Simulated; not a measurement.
**C (Fd-3m): Al_C, q = −1**

One charge state (−1) of a substitutional impurity in C (Fd-3m), run in a cell of 128 host atoms with 1 C taken out and 1 Al put in.

Calculated with an electronic-structure code; plane-wave PAW DFT, PBEsol; relaxation and single points of a defect supercell at fixed charge in a uniform background.

### 1. Set-up

The cell holds 128 atoms: 127 C and 1 Al. Its edges and angles: a = 10.052 Å, b = 10.052 Å, c = 10.052 Å, α = 60.0°, β = 60.0°, γ = 60.0°. It derives from C (space group Fd-3m). Nearest the centre at fractional (0.500, 0.500, 0.500): Al85 at 0.00 Å, C86 at 1.54 Å, C54 at 1.54 Å, C78 at 1.54 Å, C84 at 1.54 Å, C53 at 2.51 Å, C55 at 2.51 Å, C83 at 2.51 Å. The cell carries charge −1.

The host's dielectric constants go in as inputs: 5.87 for the electrons alone, 5.87 with the ions, from a response run on this crystal (DFPT, PBEsol) at that run's own cell.

The cell's shortest repeat is 10.1 Å.

### 2. Geometry, PBEsol

Each atom starts 0.05 Å or so off its site in a random direction: a symmetric start keeps its symmetry, and would miss off-centre moves and Jahn–Teller distortions. Forces are taken at one point at (¼, ¼, ¼). The cell holds 1 electron more than the neutral one, with a uniform background that keeps it neutral on the whole.

Contents of qm1.relax/input.yaml:

```yaml
crystal:
  lattice:
    - [0.0, 7.10752372, 7.10752372]
    - [7.10752372, 0.0, 7.10752372]
    - [7.10752372, 7.10752372, 0.0]
  atoms:
    - { symbol: C, position: [0.0, 0.0, 0.0] }
    - { symbol: C, position: [0.0625, 0.0625, 0.0625] }
[... 19 atom lines left out ...]
    - { symbol: C, position: [0.0625, 0.5625, 0.5625] }
[... 1 atom line left out ...]
    - { symbol: C, position: [0.0625, 0.5625, 0.8125] }
[... 21 atom lines left out ...]
    - { symbol: C, position: [0.3125, 0.3125, 0.5625] }
    - { symbol: C, position: [0.25, 0.25, 0.75] }
    - { symbol: C, position: [0.3125, 0.3125, 0.8125] }
[... 3 atom lines left out ...]
    - { symbol: C, position: [0.3125, 0.5625, 0.3125] }
    - { symbol: C, position: [0.25, 0.5, 0.5] }
    - { symbol: C, position: [0.3125, 0.5625, 0.5625] }
    - { symbol: C, position: [0.25, 0.5, 0.75] }
    - { symbol: C, position: [0.3125, 0.5625, 0.8125] }
[... 2 atom lines left out ...]
    - { symbol: C, position: [0.25, 0.75, 0.25] }
    - { symbol: C, position: [0.3125, 0.8125, 0.3125] }
    - { symbol: C, position: [0.25, 0.75, 0.5] }
    - { symbol: C, position: [0.3125, 0.8125, 0.5625] }
    - { symbol: C, position: [0.25, 0.75, 0.75] }
[... 6 atom lines left out ...]
    - { symbol: C, position: [0.5625, 0.0625, 0.5625] }
[... 1 atom line left out ...]
    - { symbol: C, position: [0.5625, 0.0625, 0.8125] }
[... 3 atom lines left out ...]
    - { symbol: C, position: [0.5625, 0.3125, 0.3125] }
    - { symbol: C, position: [0.5, 0.25, 0.5] }
    - { symbol: C, position: [0.5625, 0.3125, 0.5625] }
    - { symbol: C, position: [0.5, 0.25, 0.75] }
    - { symbol: C, position: [0.5625, 0.3125, 0.8125] }
[... 1 atom line left out ...]
    - { symbol: C, position: [0.5625, 0.5625, 0.0625] }
    - { symbol: C, position: [0.5, 0.5, 0.25] }
    - { symbol: C, position: [0.5625, 0.5625, 0.3125] }
    - { symbol: Al, position: [0.5, 0.5, 0.5] }
    - { symbol: C, position: [0.5625, 0.5625, 0.5625] }
    - { symbol: C, position: [0.5, 0.5, 0.75] }
    - { symbol: C, position: [0.5625, 0.5625, 0.8125] }
[... 1 atom line left out ...]
    - { symbol: C, position: [0.5625, 0.8125, 0.0625] }
    - { symbol: C, position: [0.5, 0.75, 0.25] }
    - { symbol: C, position: [0.5625, 0.8125, 0.3125] }
    - { symbol: C, position: [0.5, 0.75, 0.5] }
    - { symbol: C, position: [0.5625, 0.8125, 0.5625] }
[... 7 atom lines left out ...]
    - { symbol: C, position: [0.8125, 0.0625, 0.5625] }
[... 4 atom lines left out ...]
    - { symbol: C, position: [0.75, 0.25, 0.25] }
    - { symbol: C, position: [0.8125, 0.3125, 0.3125] }
    - { symbol: C, position: [0.75, 0.25, 0.5] }
    - { symbol: C, position: [0.8125, 0.3125, 0.5625] }
    - { symbol: C, position: [0.75, 0.25, 0.75] }
[... 2 atom lines left out ...]
    - { symbol: C, position: [0.8125, 0.5625, 0.0625] }
    - { symbol: C, position: [0.75, 0.5, 0.25] }
    - { symbol: C, position: [0.8125, 0.5625, 0.3125] }
    - { symbol: C, position: [0.75, 0.5, 0.5] }
[... 5 atom lines left out ...]
    - { symbol: C, position: [0.75, 0.75, 0.25] }
[... 4 atom lines left out ...]
    - { symbol: C, position: [0.8125, 0.8125, 0.8125] }
  host:
    repeats: [4, 4, 4]
    atoms:
      - { symbol: C, position: [0.0, 0.0, 0.0] }
      - { symbol: C, position: [0.25, 0.25, 0.25] }
total_charge: -1
basis:
  ecutwfc: 420
  xc_grid: 2
hamiltonian:
  xc: pbesol
  pseudopotentials: { kind: paw, paw: { folder: soft_1 }, xc_functional: pbe }
kpoints:
  mp_grid: { grid: [1, 1, 1], shift: [0.25, 0.25, 0.25] }
scf:
  occupations: { method: fixed }
  max_iter: 80
output:
  forces: true
  charged_corrections:
    epsilon: 5.87
    static_epsilon: 5.87
    defect_position: [0.5, 0.5, 0.5]
relax:
  f_tol: 0.02
  max_steps: 80
  random_displacement: { amplitude: 0.05, seed: 6931 }
checkpoint:
  write: "../qm1.relax.run"
  compress: false
  write_wavefunctions: true
  write_every: 100000
```

Run with:

```sh
$ dft run input.yaml --threads 4 --pin off --max-ram 7536MiB --backend cpu --events-out ev --progress --plain --runs-dir out
```

Numbers of over 12 decimals in the logs are rounded to 6 here.

Output:

```text
[... repeated set-up lines and file paths are left out, and long positions are rounded to six places ...]
Engine: dft, aarch64-unknown-linux-gnu
Pseudopotentials: kind: paw
Pseudopotential: C, paw, valence charge 4, recommended cutoff 420 eV (normal), soft_1/C.paw
Pseudopotential: Al, paw, valence charge 3, recommended cutoff 420 eV (normal), soft_1/Al.paw
Functional definition: PBEsol
  exchange = pbesol_x
  correlation = pbesol_c
Crystal: 128 atoms, lattice volume = 718.100 Å³
Basis set: ecut = 420 eV, 14163 PW (Γ), exchange–correlation on 144×144×144 points (8 copies of the dense FFT grid, shifted against one another)
Bands: 384, of which v1, the nominal top of the filled ones, is band 256 counted from 1 (255 counted from 0)
Symmetry: 1 space group operations
k-points: 1
Non-local potential: C, projectors of the file, l = 0: 2, l = 1: 2, l = 2: 1
Non-local potential: Al, projectors of the file, l = 0: 2, l = 1: 2, l = 2: 1
PAW form: soft (Blöchl's): semilocal exchange-correlation on the pseudo side does not see the compensation charge
PAW frozen core: C, regenerated for the run's functional, and the local potential with it (the file was generated under x = pbe(κ = 0.804, μ = 0.219515), c = pbe(β = 0.066725))
PAW frozen core: Al, regenerated for the run's functional, and the local potential with it (the file was generated under x = pbe(κ = 0.804, μ = 0.219515), c = pbe(β = 0.066725))
PAW one-centre angular grid: C, 110 points (default); XC on 64 Gauss nodes
PAW one-centre angular grid: Al, 110 points (default); XC on 64 Gauss nodes
Initial density: superposition of atomic densities (chi_scale 0.1, normalization cell, long waves kept (reshape's long-wave potential 0.15 eV rms))
Initial wavefunctions: pseudopotential atomic-orbital guess
Functional: x = pbesol(κ = 0.804, μ = 0.123457), c = pbesol(β = 0.046)
SCF iter   1: F=—  HF=-31858.424650 eV  |F-HF|=—  |Δ(HF+E_count)|=         —  Δρ=1.47e-1  dr2=1.26e2  ethr=3.10e-3  ⟨swp⟩=5.0  Hψ=1300  notcnv=0  defer=123
preconditioner: auto → Resta (q_TF=auto, 2.579 Å⁻¹)  ε∞=4.3  [insulator: Δε(μ)=4.542 eV  Ē_g=17.213 eV  n_scr=180 (ndim 8)  ℏωp=31.4 eV  f_vac=0.000  ε∞_Penn≈4.3]
SCF iter   2: F=—  HF=-31824.254074 eV  |F-HF|=—  |Δ(HF+E_count)|=    3.42e1  Δρ=7.76e-2  dr2=3.30e1  ethr=3.10e-3  ⟨swp⟩=3.0  Hψ=663  notcnv=0  defer=122
SCF iter   3: F=—  HF=-31811.792035 eV  |F-HF|=—  |Δ(HF+E_count)|=    1.25e1  Δρ=9.83e-3  dr2=5.39e-1  ethr=3.10e-3  ⟨swp⟩=3.0  Hψ=536  notcnv=0  defer=122
SCF iter   4: F=—  HF=-31811.780520 eV  |F-HF|=—  |Δ(HF+E_count)|=   1.15e-2  Δρ=3.05e-3  dr2=3.52e-2  ethr=1.05e-4  ⟨swp⟩=3.0  Hψ=650  notcnv=0  defer=126
SCF iter   5: F=—  HF=-31811.801389 eV  |F-HF|=—  |Δ(HF+E_count)|=   2.09e-2  Δρ=7.05e-4  dr2=2.57e-3  ethr=6.88e-6  ⟨swp⟩=2.0  Hψ=509  notcnv=0  defer=126
SCF iter   6: F=—  HF=-31811.801201 eV  |F-HF|=—  |Δ(HF+E_count)|=   1.88e-4  Δρ=1.48e-4  dr2=9.97e-5  ethr=5.01e-7  ⟨swp⟩=2.0  Hψ=513  notcnv=0  defer=126
SCF iter   7: F=-31811.801239 eV  HF=-31811.801239 eV  |F-HF|=3.47e-8  |Δ(HF+E_count)|=   3.78e-5  Δρ=3.39e-5  dr2=4.57e-6  ethr=1.95e-9  ⟨swp⟩=5.0  Hψ=1027  notcnv=0
SCF 1 converged in 7 iterations: F = -31811.801239 eV  dr2 = 4.57e-6
  greatest PAW one-centre occupation: 0.749 electrons in one spin orbital (limit 2), on the Al atom at site 84 (counted from 0), in its partial waves of l = 0
relax step   1: F+E_penalty+E_count = -31811.80123903 eV  Δ(F+E_penalty+E_count) = +0.000e0 eV  max|allowed force component| = 1.088e1 eV/Å  Δτ_max = 0.0000 Å  (7 SCF iters, dr2 threshold 1.00e-5 eV, accepted)
[... the SCF cycles and remarks between the steps are left out from here to the last step ...]
relax step   2: F+E_penalty+E_count = -31822.42128131 eV  Δ(F+E_penalty+E_count) = -1.062e1 eV  max|allowed force component| = 5.146e0 eV/Å  Δτ_max = 0.1241 Å  (5 SCF iters, dr2 threshold 1.00e-4 eV, accepted)
relax step   3: F+E_penalty+E_count = -31825.10415356 eV  Δ(F+E_penalty+E_count) = -2.683e0 eV  max|allowed force component| = 4.814e-1 eV/Å  Δτ_max = 0.1242 Å  (5 SCF iters, dr2 threshold 1.00e-4 eV, accepted)
relax step   4: F+E_penalty+E_count = -31825.10514685 eV  Δ(F+E_penalty+E_count) = -9.933e-4 eV  max|allowed force component| = 3.046e-1 eV/Å  Δτ_max = 0.0211 Å  (5 SCF iters, dr2 threshold 1.45e-5 eV, accepted)
relax step   5: F+E_penalty+E_count = -31825.12785559 eV  Δ(F+E_penalty+E_count) = -2.271e-2 eV  max|allowed force component| = 5.163e-2 eV/Å  Δτ_max = 0.0077 Å  (4 SCF iters, dr2 threshold 5.80e-6 eV, accepted)
SCF iter   1: F=—  HF=-31825.128969 eV  |F-HF|=—  |Δ(HF+E_count)|=         —  Δρ=1.37e-4  dr2=8.53e-5  ethr=2.56e-7  ⟨swp⟩=4.0  Hψ=717  notcnv=0  defer=126
SCF iter   2: F=—  HF=-31825.128240 eV  |F-HF|=—  |Δ(HF+E_count)|=   7.30e-4  Δρ=6.85e-5  dr2=1.81e-5  ethr=1.67e-8  ⟨swp⟩=3.0  Hψ=566  notcnv=0  defer=119
SCF iter   3: F=—  HF=-31825.128234 eV  |F-HF|=—  |Δ(HF+E_count)|=   5.77e-6  Δρ=8.63e-6  dr2=3.23e-7  ethr=3.54e-9  ⟨swp⟩=2.0  Hψ=461  notcnv=0  defer=119
SCF iter   4: F=-31825.128234 eV  HF=-31825.128234 eV  |F-HF|=3.41e-9  |Δ(HF+E_count)|=   4.46e-8  Δρ=1.92e-6  dr2=1.92e-8  ethr=1.95e-11  ⟨swp⟩=4.0  Hψ=952  notcnv=0
SCF 6 converged in 4 iterations: F = -31825.128234 eV  dr2 = 1.92e-8
relax step   6: F+E_penalty+E_count = -31825.12823376 eV  Δ(F+E_penalty+E_count) = -3.782e-4 eV  max|allowed force component| = 1.839e-2 eV/Å  Δτ_max = 0.0011 Å  (4 SCF iters, accepted)
NSCF: frozen V_eff on 1 k-points
the band table was solved once a step of the walk had ended and its energy, with any forces and stress, was formed, with the checks that follow a solve (1819 applications of the Hamiltonian). They found nothing against the state; [...]
SCF converged after 4 iterations
Free energy (F): -31825.128234 eV
Harris-Foulkes:  -31825.128234 eV  (|F-HF|=3.41e-9)
Internal energy: -31825.128234 eV  (E = F + TS)
E sigma→0 (E₀):  -31825.128234 eV
Fermi energy:    14.196897 eV
--- Per-component energies (eV) ---
  E_band       = 2339.790021
  E_kinetic    = 11544.989290
  E_local      = -7079.464096  (includes V_loc(G=0)·N_el)
  E_nonlocal   = 2938.733284
  E_hartree    = 1736.062689
  E_xc         = -6091.253066
  E_vxc        = -7530.815354  (∫ρ·V_xc dr)
  E_paw        = -12668.128046  (= ΣΔE_a)
  E_vpaw       = -1005.781319  (= ΣTr[D̂ρ^β])
  E_aug_tail   = 0.002606  (compensation charges beyond the density's cutoff)
  E_ewald      = -22208.769795
  E_core_change = 2.698901  (= ΣΔE_core)
  E_smearing   = -0.000000  (= −TS)
  E_closure    = 0.000000  (closes the sum)
  E_deformation_potential = -21.984748  (in the stress; not in F)
  Σ components = -31825.128234   (vs F -31825.128234, Δ=0.00e0)
--- Forces (eV/Å), atoms counted from 1 ---
  atom   1  C     -0.00143781     0.00075547     0.00004372
  atom   2  C      0.00020559     0.00053172    -0.00065286
  [... 50 atoms left out ...]
  atom  53  C     -0.00470372     0.00348847     0.00135343
  atom  54  C      0.01151549     0.00330607     0.00326689
  atom  55  C     -0.00591820     0.00027419     0.00099207
  [... 5 atoms left out ...]
  atom  61  C     -0.00725996    -0.00221063    -0.00038584
  [... 16 atoms left out ...]
  atom  78  C      0.00978745    -0.00252679    -0.00061262
  atom  79  C     -0.00722671     0.00369434    -0.00050645
  [... 4 atoms left out ...]
  atom  84  C      0.01202071    -0.00083545     0.00367831
  atom  85  Al    -0.01839486    -0.00307838    -0.00545716
  atom  86  C      0.00980990    -0.00202854    -0.00063832
  atom  87  C     -0.00762657     0.00113477     0.00161270
  [... 41 atoms left out ...]
  max |Σ_I F_I| component: 1.70e-5 eV/Å
--- Charged-cell corrections in eV (Makov–Payne, q = -1.000 e, ε = 5.870) ---
  F (periodic)     = -31825.128234  (uncorrected; the corrections below are reported, never added to it)
  E_corr1          = +0.395605  (monopole, q²α_M/2εL)
  F Makov-Payne    = -31824.732629  (F + E_corr1; no measured alignment; for a localised charge, not one spread in a band: unchecked)
  no potential alignment in this run, which stands beside a crystal: run the host's input off dft write-host-input, and read the two finished runs by dft place-levels (neither reads a slab, a wire or a sheet, whose cell leaves a vacuum)
--- Band table (eV) ---
  k-point 0: bands = ["-8.0311", "-7.1651", "-6.6176", "-6.6176", [... 376 left out ...] "24.4755", "24.5383", "24.5482", "24.5523"]
--- Relaxed structure (6 steps of the walk, 6 accepted, 0 SCFs on fresh bases) ---
  F+E_penalty+E_count = -31825.12823376 eV   max|allowed force component| = 1.839e-2 eV/Å
  atoms:
    - { symbol: C, position: [-6.50221960944596e-5, 4.7423494087778825e-5, -0.000358] }
    - { symbol: C, position: [0.062497, 0.062610, 0.062206] }
    [... 50 atoms left out ...]
    - { symbol: C, position: [0.244439, 0.501495, 0.501085] }
    - { symbol: C, position: [0.284432, 0.572008, 0.571609] }
    - { symbol: C, position: [0.244269, 0.501502, 0.752420] }
    [... 5 atoms left out ...]
    - { symbol: C, position: [0.244275, 0.752820, 0.501105] }
    [... 16 atoms left out ...]
    - { symbol: C, position: [0.571927, 0.284563, 0.571594] }
    - { symbol: C, position: [0.501376, 0.244419, 0.752406] }
    [... 4 atoms left out ...]
    - { symbol: C, position: [0.571918, 0.571993, 0.284156] }
    - { symbol: Al, position: [0.499793, 0.499973, 0.499558] }
    - { symbol: C, position: [0.571812, 0.571881, 0.571488] }
    - { symbol: C, position: [0.501413, 0.501543, 0.752165] }
    [... 41 atoms left out ...]
```

Elapsed: 1.7 min, on 4 threads of Arm Neoverse V1, shared host; peak memory 1.9 GiB.

Relaxation path:

```csv
step,energy less that of the first step (eV),largest force component (eV/Å)
1,0.0000,10.8764
2,-10.6200,5.1464
3,-13.3029,0.4814
4,-13.3039,0.3046
5,-13.3266,0.0516
6,-13.3270,0.0184
```

The atoms that moved most (Å, from the sites as typed, ahead of the random displacement, the mean shift of all atoms taken out):

```csv
atom,dx,dy,dz,length
C54,0.134,-0.132,-0.132,0.230
C84,-0.132,-0.132,0.134,0.230
C78,-0.132,0.134,-0.132,0.230
C86,0.132,0.133,0.133,0.229
C55,0.030,-0.021,-0.030,0.047
C61,0.030,-0.030,-0.021,0.047
C109,-0.030,0.030,-0.021,0.047
C91,-0.021,-0.030,0.030,0.047
```

The largest force component ends at 0.0184 eV/Å, within the tolerance of 0.02 eV/Å. The energy fell by 13.33 eV, counted from the randomly displaced start.

Neighbours of Al85 at the end:

| atom | distance (Å) |
| --- | --- |
| C54 | 1.767 |
| C84 | 1.768 |
| C78 | 1.768 |
| C86 | 1.772 |
| C53 | 2.551 |
| C83 | 2.552 |
| C77 | 2.552 |
| C61 | 2.555 |
| C93 | 2.555 |
| C55 | 2.555 |
| C79 | 2.555 |
| C87 | 2.555 |
| C91 | 2.555 |
| C117 | 2.556 |
| C115 | 2.556 |
| C109 | 2.556 |

(Continued in part 2 of 2.)

[Logs are printed without paths, hosts, clocks, repeated set-up lines and the standing remarks that a program may print on its own settings, such as how far it seeks lower states.]

[Hosts, paths, dates, database ids (printed as entryN), source tags and the programs' standing remarks are cut or masked in the printed files.]

[A defect's name tells the site on which it was built; relaxed atoms can leave that site.]

[For some hosts the program warned that the k-mesh of the response run may be too coarse for force constants and the static dielectric constant; such warnings are not shown here.]
